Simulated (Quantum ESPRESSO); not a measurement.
# CaF2 (Fluorite): from Born charge to LO-TO splitting

Wanted: the LO mode of CaF2 (Fluorite) from the TO mode and the field response.

Method: DFT LDA, scalar-relativistic, plane waves, PseudoDojo norm-conserving pseudopotentials, in Quantum ESPRESSO 7.5.

### 1. Set-up

It takes space group Fm-3m (No. 225, cubic). The conventional cell has a = 5.320 Å, b = 5.320 Å, c = 5.320 Å, α = 90.00°, β = 90.00°, γ = 90.00°. Nearest to Ca lie 8 F at 2.30 Å. Nearest to F lie 4 Ca at 2.30 Å. Farther neighbours and most contacts between anions are not listed.

This is the cell after its relaxation at this level of theory, not the database cell from which that began.

### 2. What the response run gave

A linear-response run on the relaxed cell, with the response to an electric field; only its zone-centre results are used. Cutoff 92 Ry, k mesh 8×8×8.

Output:

```text
[banners, grids, parts of the stress and lines that vanish by symmetry left out]
Program PHONON v.7.5
     Reading xml data from directory:

[...]
Exchange-correlation= PW
                           (   1   4   0   0   0   0   0)
[...]
kinetic-energy cut-off    =      92.0000  Ry
     charge density cut-off    =     368.0000  Ry
     convergence threshold     =      1.0E-18
[...]
Exchange-correlation= PW
                           (   1   4   0   0   0   0   0)
[...]
q = (   0.0000000   0.0000000   0.0000000 )
     49 Sym.Ops. (with q -> -q+G )
     G cutoff =  942.2784  (  30395 G-vectors)     FFT grid: ( 45, 45, 45)
     number of k points=    29
[...]
Mode symmetry, O_h (m-3m)  point group:
[...]
Dielectric constant
[...]
End of electric fields calculation
          Dielectric constant in cartesian axis
          (       2.364580814       0.000000000      -0.000000000 )
          (       0.000000000       2.364580814       0.000000000 )
          (      -0.000000000       0.000000000       2.364580814 )
          Effective charges (d Force / dE) in cartesian axis without acoustic sum rule applied (asr)
           atom    1  Ca    Mean Z*:        2.38216
      Ex  (        2.38216        0.00000        0.00000 )
      Ey  (       -0.00000        2.38216       -0.00000 )
      Ez  (        0.00000       -0.00000        2.38216 )
           atom    2  F     Mean Z*:       -1.19095
      Ex  (       -1.19095        0.00000        0.00000 )
      Ey  (        0.00000       -1.19095        0.00000 )
      Ez  (        0.00000        0.00000       -1.19095 )
           atom    3  F     Mean Z*:       -1.19095
      Ex  (       -1.19095        0.00000       -0.00000 )
      Ey  (        0.00000       -1.19095       -0.00000 )
      Ez  (       -0.00000        0.00000       -1.19095 )
          Effective charges Sum: Mean:        0.00025
[...]
Effective charges (d Force / dE) in cartesian axis with asr applied:
           atom    1  Ca    Mean Z*:        2.38207
[...]
atom    2  F     Mean Z*:       -1.19104
[...]
atom    3  F     Mean Z*:       -1.19104
[...]
Representation #   1 modes #   1   2   3
[...]
End of self-consistent calculation
     Convergence has been achieved
     Representation #   2 modes #   4   5   6
[...]
End of self-consistent calculation
     Convergence has been achieved
     Representation #   3 modes #   7   8   9
[...]
End of self-consistent calculation
     Convergence has been achieved
[...]
Dielectric constant in cartesian axis
          (       2.364580814       0.000000000      -0.000000000 )
          (       0.000000000       2.364580814       0.000000000 )
          (      -0.000000000       0.000000000       2.364580814 )
          Effective charges (d Force / dE) in cartesian axis without acoustic sum rule applied (asr)
           atom    1  Ca    Mean Z*:        2.38216
      Ex  (        2.38216        0.00000        0.00000 )
      Ey  (       -0.00000        2.38216       -0.00000 )
      Ez  (        0.00000       -0.00000        2.38216 )
           atom    2  F     Mean Z*:       -1.19095
      Ex  (       -1.19095        0.00000        0.00000 )
      Ey  (        0.00000       -1.19095        0.00000 )
      Ez  (        0.00000        0.00000       -1.19095 )
           atom    3  F     Mean Z*:       -1.19095
      Ex  (       -1.19095        0.00000       -0.00000 )
      Ey  (        0.00000       -1.19095       -0.00000 )
      Ez  (       -0.00000        0.00000       -1.19095 )
          Effective charges Sum: Mean:        0.00025
[...]
Effective charges (d Force / dE) in cartesian axis with asr applied:
           atom    1  Ca    Mean Z*:        2.38207
[...]
atom    2  F     Mean Z*:       -1.19104
[...]
atom    3  F     Mean Z*:       -1.19104
[...]
q = (    0.000000000   0.000000000   0.000000000 )
[...]
freq (    1) =      -0.079744 [THz] =      -2.659982 [cm-1]
     freq (    2) =      -0.079744 [THz] =      -2.659982 [cm-1]
     freq (    3) =      -0.079744 [THz] =      -2.659982 [cm-1]
     freq (    4) =       8.358729 [THz] =     278.817186 [cm-1]
     freq (    5) =       8.358729 [THz] =     278.817186 [cm-1]
     freq (    6) =       8.358729 [THz] =     278.817186 [cm-1]
     freq (    7) =      10.180076 [THz] =     339.570799 [cm-1]
     freq (    8) =      10.180076 [THz] =     339.570799 [cm-1]
     freq (    9) =      10.180076 [THz] =     339.570799 [cm-1]
[...]
Mode symmetry, O_h (m-3m)  point group:
     freq (   1-   3) =         -2.7  [cm-1]   --> T_1u G_15  G_4- I
     freq (   4-   6) =        278.8  [cm-1]   --> T_1u G_15  G_4- I
     freq (   7-   9) =        339.6  [cm-1]   --> T_2g G_25' G_5+ R

   JOB DONE.
```

```tsv
quantity	value
cell volume Ω (Å³)	37.651
mass of Ca (u)	40.078
mass of F (u)	18.998
Born charge of Ca, raw (e)	2.382
Born charge of F, raw (e)	-1.191
ε∞	2.365
ω(TO) after the sum rule (cm⁻¹)	278.8
```

### 3. The calculation

The charges must sum to zero over the cell; taking off their mean, 0.000 e, leaves Z* = 2.382 e on Ca. In the polar mode Ca moves against the two F, so the reduced mass is μ = 40.08 × 38.00 / 78.07 = 19.505 u.

A longitudinal wave builds up a field that adds to the restoring force: ω(LO)² = ω(TO)² + 4π Z*² / (μ Ω ε∞), in Hartree atomic units. With μ = 35555 electron masses and Ω = 254.08 bohr³ the second term is 3.3381e-06 Ha², or 160796 cm⁻² (1 Ha = 219474.6 cm⁻¹).

So ω(LO) = √(77746 + 160796) = 488.4 cm⁻¹, and by the Lyddane-Sachs-Teller relation ε₀ = ε∞ (ω(LO)/ω(TO))² = 7.26.

### 4. Check against the program

The analysis program adds the same non-analytic term to the full matrix, here for q along (1 0 0).

Output:

```text
[banners, grids, parts of the stress and lines that vanish by symmetry left out]
[banner, memory and clock lines left out]
Program DYNMAT v.7.5

     Reading Dynamical Matrix from file g.dyn
     ...Force constants read
     ...epsilon and Z* read

     Polarizability (A^3 units)
     multiply by 0.687351 for Clausius-Mossotti correction
         4.088552    0.000000   -0.000000
         0.000000    4.088552    0.000000
        -0.000000    0.000000    4.088552

     IR activities are in (D/A)^2/amu units

# mode   [cm-1]    [THz]      IR
    1     -0.00   -0.0000    0.0000
    2     -0.00   -0.0000    0.0000
[...]
8    339.59   10.1806    0.0000
    9    488.40   14.6419    6.7118

[end of the log left out, with the tail of the file of modes that dynmat.x writes under the same name]
```

ε₀ comes from the program's run without a direction of q.

```tsv
quantity	by hand	program
ω(LO) (cm⁻¹)	488.4	488.4
ε₀	7.26	7.25
```

### 5. Summary of results

- TO mode: 278.8 cm⁻¹
- LO mode: 488.4 cm⁻¹
- static dielectric constant: 7.255

In words: The LO mode of CaF2 (Fluorite) lies at 488 cm⁻¹, 210 cm⁻¹ above the TO mode; the formula meets the program within 0.1 cm⁻¹, as it must for a cubic crystal with one polar mode. ω(LO)² − ω(TO)² goes with Z*²/ε∞: an error of 5 % in ε∞ would move the LO mode by 7.9 cm⁻¹, and semilocal functionals tend to overestimate ε∞. These are harmonic values at zero temperature, at the volume of this functional, for the structure held cubic; stability elsewhere in the zone is no part of this calculation.

Measured cost of this study's runs, whether or not they are used above (LDA, CaF2, 3 atoms, k-mesh 8×8×8, cutoff 92 Ry), on shared hosts:

| program | run | hardware | runs | wall time |
| --- | --- | --- | --- | --- |
| Quantum ESPRESSO's pw.x | SCF | 4 MPI ranks of Arm Neoverse V1 | 1 | 14 s |
| Quantum ESPRESSO's ph.x | phonons by linear response | 4 MPI ranks of Arm Neoverse V1 | 1 | 4.4 min |
| Quantum ESPRESSO's dynmat.x | zone-centre modes, IR and Raman | 1 thread of Arm Neoverse V1 | 2 | 0.45 s each |

Each time is that of one step. Some steps read the files of earlier runs, which need not all be listed here.

[Host names and launcher messages were left out of these logs when they were recorded.]

[Logs are printed without paths, hosts, clocks, repeated set-up lines and the standing remarks that a program may print on its own settings, such as how far it seeks lower states.]

[Hosts, paths, dates, database ids (printed as entryN), source tags and the programs' standing remarks are cut or masked in the printed files.]
